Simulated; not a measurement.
**Hf_B in BP (F-43m), charge 0**

One charge state (0) of a substitutional impurity in BP (F-43m), run in a cell of 54 host atoms with 1 B taken out and 1 Hf put in.

Program: an electronic-structure code. Level of theory: plane-wave PAW DFT, r2SCAN; relaxation and single points of a defect supercell. Results are calculated unless marked as measured.

**1. Starting point**

The cell holds 54 atoms: 26 B, 27 P and 1 Hf. Its edges and angles: a = 9.623 Å, b = 9.623 Å, c = 9.623 Å, α = 60.0°, β = 60.0°, γ = 60.0°. It derives from BP (space group F-43m). Nearest the centre at fractional (0.667, 0.333, 0.667): Hf47 at 0.00 Å, P22 at 1.96 Å, P40 at 1.96 Å, P24 at 1.96 Å, P28 at 1.96 Å, B41 at 3.21 Å, B35 at 3.21 Å, B29 at 3.21 Å.

Coordinates:

```xyz
54
Lattice="0.0000 6.8046 6.8046 6.8046 0.0000 6.8046 6.8046 6.8046 0.0000" Properties=species:S:1:pos:R:3 pbc="T T T"
B     0.0000    0.0000    0.0000
P     3.4023    3.4023    3.4023
B     2.2682    2.2682    0.0000
P     5.6705    5.6705    3.4023
B     4.5364    4.5364    0.0000
P     7.9386    7.9386    3.4023
B     2.2682    0.0000    2.2682
P     5.6705    3.4023    5.6705
B     4.5364    2.2682    2.2682
P     7.9386    5.6705    5.6705
B     6.8046    4.5364    2.2682
P    10.2068    7.9386    5.6705
B     4.5364    0.0000    4.5364
P     7.9386    3.4023    7.9386
B     6.8046    2.2682    4.5364
P    10.2068    5.6705    7.9386
B     9.0727    4.5364    4.5364
P    12.4750    7.9386    7.9386
B     0.0000    2.2682    2.2682
P     3.4023    5.6705    5.6705
B     2.2682    4.5364    2.2682
P     5.6705    7.9386    5.6705
B     4.5364    6.8046    2.2682
P     7.9386   10.2068    5.6705
B     2.2682    2.2682    4.5364
P     5.6705    5.6705    7.9386
B     4.5364    4.5364    4.5364
P     7.9386    7.9386    7.9386
B     6.8046    6.8046    4.5364
P    10.2068   10.2068    7.9386
B     4.5364    2.2682    6.8046
P     7.9386    5.6705   10.2068
B     6.8046    4.5364    6.8046
P    10.2068    7.9386   10.2068
B     9.0727    6.8046    6.8046
P    12.4750   10.2068   10.2068
B     0.0000    4.5364    4.5364
P     3.4023    7.9386    7.9386
B     2.2682    6.8046    4.5364
P     5.6705   10.2068    7.9386
B     4.5364    9.0727    4.5364
P     7.9386   12.4750    7.9386
B     2.2682    4.5364    6.8046
P     5.6705    7.9386   10.2068
B     4.5364    6.8046    6.8046
P     7.9386   10.2068   10.2068
Hf    6.8046    9.0727    6.8046
P    10.2068   12.4750   10.2068
B     4.5364    4.5364    9.0727
P     7.9386    7.9386   12.4750
B     6.8046    6.8046    9.0727
P    10.2068   10.2068   12.4750
B     9.0727    9.0727    9.0727
P    12.4750   12.4750   12.4750
```

Known beforehand: the electronic dielectric constant, 9.31, and the static one, 9.42, computed on the host (DFPT, PBEsol, on the r2SCAN cell), and a cell off the functional's own equilibrium shifts the ionic part.

The cell's shortest repeat is 9.6 Å.

The run is spin-polarised, with the moment locked to 1 μB.

**2. Relaxing the atoms, r2SCAN**

Each atom starts 0.05 Å or so off its site in a random direction: a symmetric start keeps its symmetry, and would miss off-centre moves and Jahn–Teller distortions. Forces are taken on a 2×2×2 shifted mesh. The electron count is odd, so at least one spin is unpaired; this run locks the moment at 1 μB.

File q0_M1.relax/input.yaml:

```yaml
crystal:
  lattice:
    - [0.0, 2.26818541, 2.26818541]
    - [2.26818541, 0.0, 2.26818541]
    - [2.26818541, 2.26818541, 0.0]
  atoms:
    - { symbol: B, position: [0.0, 0.0, 0.0] }
    - { symbol: P, position: [0.75, 0.75, 0.75] }
  supercell: [3, 3, 3]
  defects: [{ substitution: { at: 46, symbol: Hf } }]
basis:
  ecutwfc: 500
  xc_grid: 2
hamiltonian:
  xc: r2scan
  pseudopotentials: { kind: paw, paw: { folder: soft_1 } }
kpoints:
  mp_grid: { grid: [2, 2, 2], shift: [0.5, 0.5, 0.5] }
magnetization:
  spin_polarized: true
  initial_magnetization: 1
  spin_locking: { lock_magnetization: hard }
scf:
  occupations: { method: fixed }
  max_iter: 60
output:
  forces: true
  charged_corrections: { epsilon: 9.31, static_epsilon: 9.42 }
relax:
  f_tol: 0.02
  max_steps: 80
  random_displacement: { amplitude: 0.05, seed: 832 }
checkpoint:
  write: "../q0_M1.relax.run"
  compress: false
  write_wavefunctions: true
  write_every: 100000
```

The run is started by

```bash
$ dft run input.yaml --threads 4 --pin off --max-ram 7536MiB --backend cpu --events-out ev --progress --plain --runs-dir out
```

Numbers of over 12 decimals in the logs are rounded to 6 here.

The program printed:

```text
[... repeated set-up lines and file paths are left out, and long positions are rounded to six places ...]
Warning: This run holds its total moment fixed (magnetization.spin_locking.lock_magnetization: hard) and mixes its density by anderson or broyden (scf.mixing.algorithm, typed or taken by auto). [...]
Engine: dft, aarch64-unknown-linux-gnu
Pseudopotentials: kind: paw
Pseudopotential: B, paw, valence charge 3, recommended cutoff 500 eV (meta_gga), soft_1/B.paw
Pseudopotential: P, paw, valence charge 5, recommended cutoff 500 eV (meta_gga), soft_1/P.paw
Pseudopotential: Hf, paw, valence charge 26, recommended cutoff 500 eV (meta_gga), soft_1/Hf.paw
Functional definition: r2SCAN
  parameter k0 = 0.174
  parameter k1 = 0.065
  parameter a1 = 4.9479
  exchange = r2scan_x(k0 = k0, k1 = k1, a1 = a1)
  correlation = r2scan_c
Crystal: 54 atoms, lattice volume = 630.129 Å³
Basis set: ecut = 500 eV, 16049 PW (Γ), exchange–correlation on 144×144×144 points (8 copies of the dense FFT grid, shifted against one another)
Bands: 174, of which v1, the nominal top of the filled ones, is band 120 counted from 1 (119 counted from 0)
Symmetry: 1 space group operations
k-points: 4 of 8 (time reversal used)
Non-local potential: B, projectors of the file, l = 0: 2, l = 1: 2, l = 2: 1
Non-local potential: P, projectors of the file, l = 0: 2, l = 1: 2, l = 2: 1
Non-local potential: Hf, projectors of the file, l = 0: 3, l = 1: 2, l = 2: 2, l = 3: 3
PAW form: soft (Blöchl's): semilocal exchange-correlation on the pseudo side does not see the compensation charge
PAW frozen core: B, regenerated for the run's functional (the file was generated under x = pbe(κ = 0.804, μ = 0.219515), c = pbe(β = 0.066725))
PAW frozen core: P, regenerated for the run's functional (the file was generated under x = pbe(κ = 0.804, μ = 0.219515), c = pbe(β = 0.066725))
PAW frozen core: Hf, regenerated for the run's functional (the file was generated under x = pbe(κ = 0.804, μ = 0.219515), c = pbe(β = 0.066725))
PAW one-centre angular grid: B, 302 points (default); XC on 223 of its mesh's 2233 points in the sphere
PAW one-centre angular grid: P, 302 points (default); XC on 160 Gauss nodes
PAW one-centre angular grid: Hf, 974 points (default); XC on 224 Gauss nodes
Initial density: superposition of atomic densities (chi_scale 0.1, normalization cell, long waves kept (reshape's long-wave potential 0.20 eV rms))
Starting moments: Σ|m| = 1 μB on 54 of 54 sites
Initial wavefunctions: pseudopotential atomic-orbital guess
Functional: x = r2scan, c = r2scan; τ floored in thin density (d = 2e-4 eV/Å³)
SCF iter   1: F=—  HF=-40343.746905 eV  |F-HF|=—  |Δ(HF+E_count)|=         —  Δρ=5.27e-2 (↑5.27e-2 ↓5.24e-2)  dr2=1.95e2  dr2_τ=2.82e0  dr2_m=4.61e-3  M=1.000 μB ∫|m|=1.000 μB  β_m=1.20  ethr=3.10e-3  ⟨swp⟩=6.0  Hψ=5444  notcnv=0  defer=416
preconditioner: auto → Resta (q_TF=auto, 2.321 Å⁻¹)  ε∞=4.3  [insulator: Δε(μ)=0.056 eV  Ē_g=12.364 eV  n_scr=136 (ndim 8)  ℏωp=22.5 eV  f_vac=0.000  ε∞_Penn≈4.3]
spin=Collinear: Resta preconditioning applied to the charge; magnetization (m = ρ↑ − ρ↓) channel mixes plain (no charge-response kernel on spin).
SCF iter   2: F=—  HF=-40315.471035 eV  |F-HF|=—  |Δ(HF+E_count)|=    2.83e1  Δρ=3.10e-2 (↑3.09e-2 ↓3.10e-2)  dr2=2.76e1  dr2_τ=7.43e-1  dr2_m=4.73e-2  M=1.000 μB ∫|m|=1.099 μB  β_m=1.20  ethr=3.10e-3  ⟨swp⟩=4.8  Hψ=3152  notcnv=0  defer=415  κ⁻¹=1.0e0(r=1)
SCF iter   3: F=—  HF=-40313.095234 eV  |F-HF|=—  |Δ(HF+E_count)|=    2.38e0  Δρ=2.01e-2 (↑1.99e-2 ↓2.01e-2)  dr2=1.04e1  dr2_τ=4.84e-2  dr2_m=4.69e-3  M=1.000 μB ∫|m|=1.106 μB  β_m=1.20  ethr=3.10e-3  ⟨swp⟩=2.6  Hψ=2190  notcnv=0  defer=418  κ⁻¹=3.6e-2(r=2)
SCF iter   4: F=—  HF=-40311.849889 eV  |F-HF|=—  |Δ(HF+E_count)|=    1.25e0  Δρ=7.79e-3 (↑7.79e-3 ↓7.63e-3)  dr2=1.59e0  dr2_τ=6.76e-3  dr2_m=2.30e-3  M=1.000 μB ∫|m|=1.147 μB  β_m=1.20  ethr=3.10e-3  ⟨swp⟩=4.2  Hψ=2462  notcnv=0  defer=416  κ⁻¹=6.3e-3(r=3)
SCF iter   5: F=—  HF=-40311.834652 eV  |F-HF|=—  |Δ(HF+E_count)|=   1.52e-2  Δρ=3.51e-3 (↑3.37e-3 ↓3.51e-3)  dr2=3.92e-1  dr2_τ=3.44e-3  dr2_m=8.48e-4  M=1.000 μB ∫|m|=1.081 μB  β_m=1.20  ethr=6.66e-4  ⟨swp⟩=2.6  Hψ=1907  notcnv=0  defer=418  κ⁻¹=8.4e-4(r=4)
SCF iter   6: F=—  HF=-40311.820773 eV  |F-HF|=—  |Δ(HF+E_count)|=   1.39e-2  Δρ=1.23e-3 (↑1.23e-3 ↓1.14e-3)  dr2=3.94e-2  dr2_τ=3.00e-4  dr2_m=2.08e-4  M=1.000 μB ∫|m|=1.075 μB  β_m=1.20  ethr=1.64e-4  ⟨swp⟩=4.1  Hψ=2213  notcnv=0  defer=420  κ⁻¹=1.0e-4(r=5)
SCF iter   7: F=—  HF=-40311.822329 eV  |F-HF|=—  |Δ(HF+E_count)|=   1.56e-3  Δρ=6.48e-4 (↑5.39e-4 ↓6.48e-4)  dr2=6.91e-3  dr2_τ=1.22e-4  dr2_m=1.26e-4  M=1.000 μB ∫|m|=1.095 μB  β_m=1.20  ethr=1.65e-5  ⟨swp⟩=3.0  Hψ=2201  notcnv=0  defer=420  κ⁻¹=3.2e-5(r=6)
SCF iter   8: F=—  HF=-40311.824076 eV  |F-HF|=—  |Δ(HF+E_count)|=   1.75e-3  Δρ=2.99e-4 (↑2.90e-4 ↓2.99e-4)  dr2=1.03e-3  dr2_τ=2.89e-5  dr2_m=1.40e-5  M=1.000 μB ∫|m|=1.091 μB  β_m=1.20  ethr=2.89e-6  ⟨swp⟩=2.5  Hψ=2191  notcnv=0  defer=420  κ⁻¹=4.9e-6(r=7)
SCF iter   9: F=—  HF=-40311.824684 eV  |F-HF|=—  |Δ(HF+E_count)|=   6.09e-4  Δρ=1.78e-4 (↑1.78e-4 ↓1.63e-4)  dr2=3.76e-4  dr2_τ=7.57e-6  dr2_m=3.68e-6  M=1.000 μB ∫|m|=1.086 μB  β_m=1.20  ethr=4.32e-7  ⟨swp⟩=2.0  Hψ=1962  notcnv=0  defer=420  κ⁻¹=1.0e-6(r=8)
SCF iter  10: F=—  HF=-40311.824935 eV  |F-HF|=—  |Δ(HF+E_count)|=   2.50e-4  Δρ=7.01e-5 (↑6.91e-5 ↓7.01e-5)  dr2=8.79e-5  dr2_τ=9.73e-7  dr2_m=6.98e-7  M=1.000 μB ∫|m|=1.085 μB  β_m=1.20  ethr=1.57e-7  ⟨swp⟩=2.4  Hψ=1969  notcnv=0  defer=420  κ⁻¹=1.5e-6(r=8)
SCF iter  11: F=—  HF=-40311.824943 eV  |F-HF|=—  |Δ(HF+E_count)|=   8.80e-6  Δρ=3.25e-5 (↑2.25e-5 ↓3.25e-5)  dr2=9.62e-6  dr2_τ=2.19e-7  dr2_m=7.64e-7  M=1.000 μB ∫|m|=1.087 μB  β_m=1.20  ethr=4.18e-9  ⟨swp⟩=3.2  Hψ=4652  notcnv=0  κ⁻¹=1.4e-6(r=8)
SCF iter  12: F=—  HF=-40311.824950 eV  |F-HF|=—  |Δ(HF+E_count)|=   6.51e-6  Δρ=1.90e-5 (↑1.90e-5 ↓1.23e-5)  dr2=3.55e-6  dr2_τ=6.58e-8  dr2_m=4.61e-7  M=1.000 μB ∫|m|=1.086 μB  β_m=1.20  ethr=4.02e-9  ⟨swp⟩=4.5  Hψ=3614  notcnv=0  κ⁻¹=2.0e-6(r=8)
SCF iter  13: F=—  HF=-40311.824952 eV  |F-HF|=—  |Δ(HF+E_count)|=   1.70e-6  Δρ=1.48e-5 (↑1.48e-5 ↓9.55e-6)  dr2=2.43e-6  dr2_τ=2.98e-8  dr2_m=1.78e-7  M=1.000 μB ∫|m|=1.086 μB  β_m=1.20  ethr=1.48e-9  ⟨swp⟩=4.0  Hψ=3431  notcnv=0  κ⁻¹=7.0e-7(r=8)
SCF iter  14: F=-40311.824952 eV  HF=-40311.824952 eV  |F-HF|=2.60e-7  |Δ(HF+E_count)|=   3.88e-7  Δρ=6.27e-6 (↑6.27e-6 ↓5.87e-6)  dr2=5.13e-7  dr2_τ=8.47e-9  dr2_m=1.16e-8  M=1.000 μB ∫|m|=1.086 μB  ethr=1.02e-9  ⟨swp⟩=4.0  Hψ=3566  notcnv=0
SCF 1 converged in 14 iterations: F = -40311.824952 eV  dr2 = 5.13e-7
[...]
SCF iter   1: F=—  HF=-40321.779531 eV  |F-HF|=—  |Δ(HF+E_count)|=         —  Δρ=7.28e-4 (↑6.89e-4 ↓7.28e-4)  dr2=1.12e-2  dr2_τ=1.00e-2  dr2_m=6.39e-5  M=1.000 μB ∫|m|=1.082 μB  β_m=1.20  ethr=4.77e-5  ⟨swp⟩=5.9  Hψ=2816  notcnv=0  defer=419
SCF iter   2: F=—  HF=-40321.793845 eV  |F-HF|=—  |Δ(HF+E_count)|=   1.43e-2  Δρ=4.48e-4 (↑4.48e-4 ↓4.44e-4)  dr2=3.79e-3  dr2_τ=2.38e-5  dr2_m=1.66e-6  M=1.000 μB ∫|m|=1.082 μB  β_m=1.20  ethr=4.70e-6  ⟨swp⟩=2.8  Hψ=2439  notcnv=0  defer=419  κ⁻¹=1.0e0(r=1)
SCF iter   3: F=—  HF=-40321.793119 eV  |F-HF|=—  |Δ(HF+E_count)|=   7.26e-4  Δρ=2.09e-4 (↑2.06e-4 ↓2.09e-4)  dr2=5.55e-4  dr2_τ=4.55e-6  dr2_m=3.43e-7  M=1.000 μB ∫|m|=1.082 μB  β_m=1.20  ethr=1.58e-6  ⟨swp⟩=2.0  Hψ=1964  notcnv=0  defer=419  κ⁻¹=1.1e-1(r=2)
SCF iter   4: F=—  HF=-40321.793115 eV  |F-HF|=—  |Δ(HF+E_count)|=   4.42e-6  Δρ=1.09e-4 (↑1.09e-4 ↓1.07e-4)  dr2=9.09e-5  dr2_τ=1.40e-6  dr2_m=1.67e-7  M=1.000 μB ∫|m|=1.082 μB  β_m=1.20  ethr=2.32e-7  ⟨swp⟩=2.2  Hψ=1970  notcnv=0  defer=419  κ⁻¹=1.1e-3(r=3)
SCF iter   5: F=—  HF=-40321.792971 eV  |F-HF|=—  |Δ(HF+E_count)|=   1.44e-4  Δρ=3.46e-5 (↑3.06e-5 ↓3.46e-5)  dr2=9.63e-6  dr2_τ=1.29e-7  dr2_m=1.64e-7  M=1.000 μB ∫|m|=1.082 μB  β_m=1.20  ethr=3.80e-8  ⟨swp⟩=2.2  Hψ=1970  notcnv=0  defer=419  κ⁻¹=2.2e-4(r=4)
SCF iter   6: F=—  HF=-40321.792975 eV  |F-HF|=—  |Δ(HF+E_count)|=   4.13e-6  Δρ=9.67e-6 (↑9.48e-6 ↓9.67e-6)  dr2=1.60e-6  dr2_τ=1.64e-8  dr2_m=3.33e-8  M=1.000 μB ∫|m|=1.082 μB  β_m=1.20  ethr=4.03e-9  ⟨swp⟩=2.0  Hψ=1951  notcnv=0  defer=419  κ⁻¹=1.1e-4(r=5)
SCF iter   7: F=—  HF=-40321.792975 eV  |F-HF|=—  |Δ(HF+E_count)|=   3.14e-7  Δρ=4.26e-6 (↑4.26e-6 ↓4.18e-6)  dr2=2.35e-7  dr2_τ=4.45e-9  dr2_m=2.24e-9  M=1.000 μB ∫|m|=1.082 μB  β_m=1.20  ethr=6.69e-10  ⟨swp⟩=2.5  Hψ=1959  notcnv=0  defer=419  κ⁻¹=1.2e-5(r=6)
SCF iter   8: F=—  HF=-40321.792975 eV  |F-HF|=—  |Δ(HF+E_count)|=   1.74e-7  Δρ=2.85e-6 (↑2.85e-6 ↓2.84e-6)  dr2=7.89e-8  dr2_τ=1.65e-9  dr2_m=5.93e-10  M=1.000 μB ∫|m|=1.082 μB  β_m=1.20  ethr=4.18e-11  ⟨swp⟩=5.0  Hψ=4275  notcnv=0  κ⁻¹=2.3e-6(r=7)
SCF iter   9: F=-40321.792976 eV  HF=-40321.792976 eV  |F-HF|=1.06e-8  |Δ(HF+E_count)|=   9.86e-8  Δρ=1.30e-6 (↑1.25e-6 ↓1.30e-6)  dr2=1.81e-8  dr2_τ=2.29e-10  dr2_m=2.05e-10  M=1.000 μB ∫|m|=1.082 μB  ethr=3.30e-11  ⟨swp⟩=4.8  Hψ=3525  notcnv=0
SCF 13 converged in 9 iterations: F = -40321.792976 eV  dr2 = 1.81e-8
relax step  13: F+E_penalty+E_count = -40321.79297557 eV  Δ(F+E_penalty+E_count) = -5.945e-4 eV  max|allowed force component| = 7.828e-3 eV/Å  Δτ_max = 0.0221 Å  (9 SCF iters, accepted)
NSCF: frozen V_eff on 4 k-points
the band table was solved once a step of the walk had ended and its energy, with any forces and stress, was formed, with the checks that follow a solve (8144 applications of the Hamiltonian). They found nothing against the state; [...]
iter 1 solved again at ethr=7.57e-12 eV; its pass at ethr=3.10e-3 eV (dr2=1.81e-8 eV) is discarded
SCF iter   1: F=—  HF=-40321.792976 eV  |F-HF|=—  |Δ(HF+E_count)|=         —  Δρ=1.30e-6 (↑1.25e-6 ↓1.30e-6)  dr2=1.81e-8  dr2_τ=2.29e-10  dr2_m=2.04e-10  M=1.000 μB ∫|m|=1.082 μB  β_m=1.20  ethr=7.57e-12  ⟨swp⟩=1.0  Hψ=3896  notcnv=0
SCF iter   2: F=-40321.792976 eV  HF=-40321.792976 eV  |F-HF|=6.50e-9  |Δ(HF+E_count)|=   6.20e-9  Δρ=9.63e-7 (↑9.54e-7 ↓9.63e-7)  dr2=1.04e-8  dr2_τ=1.20e-10  dr2_m=1.35e-11  M=1.000 μB ∫|m|=1.082 μB  ethr=7.57e-12  ⟨swp⟩=3.0  Hψ=2419  notcnv=0
SCF 14 converged in 2 iterations: F = -40321.792976 eV  dr2 = 1.04e-8
NSCF: frozen V_eff on 4 k-points
the band table was solved once a step of the walk had ended and its energy, with any forces and stress, was formed, with the checks that follow a solve (5058 applications of the Hamiltonian). They found nothing against the state; [...]
SCF converged after 2 iterations
Stability not checked: this state was not tested for a lower state beside it, because the mixer in use, unlike msr1, does not test its closes by its own steps (another_mixer; see scf.mixing.algorithm and scf.lower_state_search)
Magnetization: 1.0000 μB (120.0000 up, 119.0000 down)
Absolute magnetization: 1.0889 μB (∫|ρ↑−ρ↓|, with the PAW one-centre terms)
Spin contamination: 0.0048 ħ² per cell (⟨S²⟩ above its minimum at these occupations)
Per-site moments (μB) at R_I (Å): [(0.000766673, 0.808867), (0.00158756, 0.796624), (0.00278407, 0.808900), [... 51 left out ...]
Free energy (F): -40321.792976 eV
Harris-Foulkes:  -40321.792976 eV  (|F-HF|=6.50e-9)
Internal energy: -40321.792976 eV  (E = F + TS)
E sigma→0 (E₀):  -40321.792976 eV
Fermi energy:    10.764434 (↑ 10.764434, ↓ 9.797442) eV
--- Per-component energies (eV) ---
  E_band       = 394.968270
  E_kinetic    = 3652.467469
  E_local      = -11518.547855  (includes V_loc(G=0)·N_el)
  E_nonlocal   = 1101.262732
  E_hartree    = 5276.359953
  E_xc         = -2971.856813
  E_vxc        = -3198.381100  (∫ρ·V_xc dr)
  E_paw        = -25075.370850  (= ΣΔE_a)
  E_vpaw       = -341.115298  (= ΣTr[D̂ρ^β])
  E_aug_tail   = 0.000093  (compensation charges beyond the density's cutoff)
  E_vtau       = 146.562519  (kinetic-family band-sum trace: ∫τ·v_τ [+ j·A + Jᵃ·Aᵃ] dr)
  E_ewald      = -10783.497019
  E_core_change = -2.610684  (= ΣΔE_core)
  E_smearing   = -0.000000  (= −TS)
  E_closure    = 0.000000  (closes the sum)
  Σ components = -40321.792976   (vs F -40321.792976, Δ=0.00e0)
--- Forces (eV/Å), atoms counted from 1 ---
  atom   1  B      0.00080588     0.00183737    -0.00112930
  atom   2  P      0.00079108    -0.00039715     0.00161325
  [... 19 atoms left out ...]
  atom  22  P     -0.00066992     0.00092264     0.00162729
  [... 1 atom left out ...]
  atom  24  P      0.00095868     0.00027087    -0.00143751
  atom  25  B     -0.00022547    -0.00090138    -0.00045386
  [... 2 atoms left out ...]
  atom  28  P     -0.00218795     0.00375732    -0.00228208
  atom  29  B      0.00087763     0.00316432    -0.00025701
  [... 5 atoms left out ...]
  atom  35  B      0.00010341     0.00439130    -0.00380186
  [... 4 atoms left out ...]
  atom  40  P      0.00145329    -0.00133743    -0.00065305
  atom  41  B     -0.00558503    -0.00580968    -0.00793628
  [... 3 atoms left out ...]
  atom  45  B     -0.00245269    -0.00138636     0.00182221
  [... 1 atom left out ...]
  atom  47  Hf     0.00151762    -0.00168318     0.00355136
  [... 7 atoms left out ...]
  max |Σ_I F_I| component: 5.72e-3 eV/Å
--- Band table (eV; the first three rows and the last of 8) ---
  k-point 0 ↑: bands = ["-53.4365", "-21.6978", "-21.6974", "-21.6165", [... 166 left out ...] "16.3113", "16.3117", "16.5923", "16.5927"]
  k-point 1 ↑: bands = ["-53.4365", "-21.6978", "-21.6974", "-21.6165", [... 166 left out ...] "16.0857", "16.1348", "16.2352", "16.2866"]
  [... further k-points left out ...]
--- Relaxed structure (13 steps of the walk, 13 accepted, 0 SCFs on fresh bases) ---
  F+E_penalty+E_count = -40321.79297557 eV   max|allowed force component| = 7.828e-3 eV/Å
  atoms:
    - { symbol: B, position: [0.001062, 0.001041, 0.001175] }
    - { symbol: P, position: [0.250400, 0.251694, 0.250529] }
    [... 19 atoms left out ...]
    - { symbol: P, position: [0.542819, 0.209443, 0.543001] }
    [... 1 atom left out ...]
    - { symbol: P, position: [0.578428, 0.245010, 0.938622] }
    - { symbol: B, position: [0.331593, 0.334328, 0.004743] }
    [... 2 atoms left out ...]
    - { symbol: P, position: [0.578376, 0.605325, 0.578477] }
    - { symbol: B, position: [0.323276, 0.338130, 0.671648] }
    [... 5 atoms left out ...]
    - { symbol: B, position: [0.331559, 0.671249, 0.667832] }
    [... 4 atoms left out ...]
    - { symbol: P, position: [0.938552, 0.245002, 0.578528] }
    - { symbol: B, position: [0.671569, -0.010008, 0.671685] }
    [... 3 atoms left out ...]
    - { symbol: B, position: [0.671505, 0.338112, 0.323466] }
    [... 1 atom left out ...]
    - { symbol: Hf, position: [0.641354, 0.308166, 0.641418] }
    [... 7 atoms left out ...]
```

The job ended after 25 min (4 threads of Arm Neoverse N1, shared host; peak memory 3.8 GiB; 1.6 h of CPU time).

Relaxation path:

```
step  energy less that of the first step (eV)  largest force component (eV/Å)
   1                                   0.0000                          9.1606
   2                                  -7.4322                          3.5634
   3                                  -9.7845                          0.2190
   4                                  -9.8229                          0.1376
   5                                  -9.8349                          0.1098
   6                                  -9.8629                          0.2127
   7                                  -9.8807                          0.2289
   8                                  -9.9179                          0.2129
   9                                  -9.9349                          0.4204
  10                                  -9.9537                          0.1968
  11                                  -9.9633                          0.1711
  12                                  -9.9674                          0.0318
  13                                  -9.9680                          0.0078
```

The atoms that moved most (Å, from the sites as typed, ahead of the random displacement, the mean shift of all atoms taken out):

```
atom      dx      dy      dz  length
 P22  -0.549  -0.549  -0.550   0.952
Hf47  -0.342  -0.343  -0.342   0.593
 P28   0.118  -0.066   0.118   0.179
 P40  -0.066   0.117   0.117   0.178
 P24   0.116   0.117  -0.065   0.177
 B29   0.068  -0.034  -0.034   0.083
 B41  -0.033   0.068  -0.033   0.083
 B45  -0.034  -0.034   0.067   0.082
```

The largest force component ends at 0.0078 eV/Å, within the tolerance of 0.02 eV/Å. The energy fell by 9.97 eV, counted from the randomly displaced start.

Neighbours of Hf47 at the end:

```
atom  distance (Å)
 P22         2.323
 P28         2.411
 P24         2.411
 P40         2.411
 B45         2.801
 B41         2.801
 B29         2.801
 B51         3.297
 B35         3.298
  B9         3.298
 B25         3.299
  B5         3.299
 B37         3.299
```

(Continued in part 2 of 2.)

[Logs are printed without paths, hosts, clocks, repeated set-up lines and the standing remarks that a program may print on its own settings, such as how far it seeks lower states.]

[Hosts, paths, dates, database ids (printed as entryN), source tags and the programs' standing remarks are cut or masked in the printed files.]

[A defect's name tells the site on which it was built; relaxed atoms can leave that site.]

[For some hosts the program warned that the k-mesh of the response run may be too coarse for force constants and the static dielectric constant; such warnings are not shown here.]
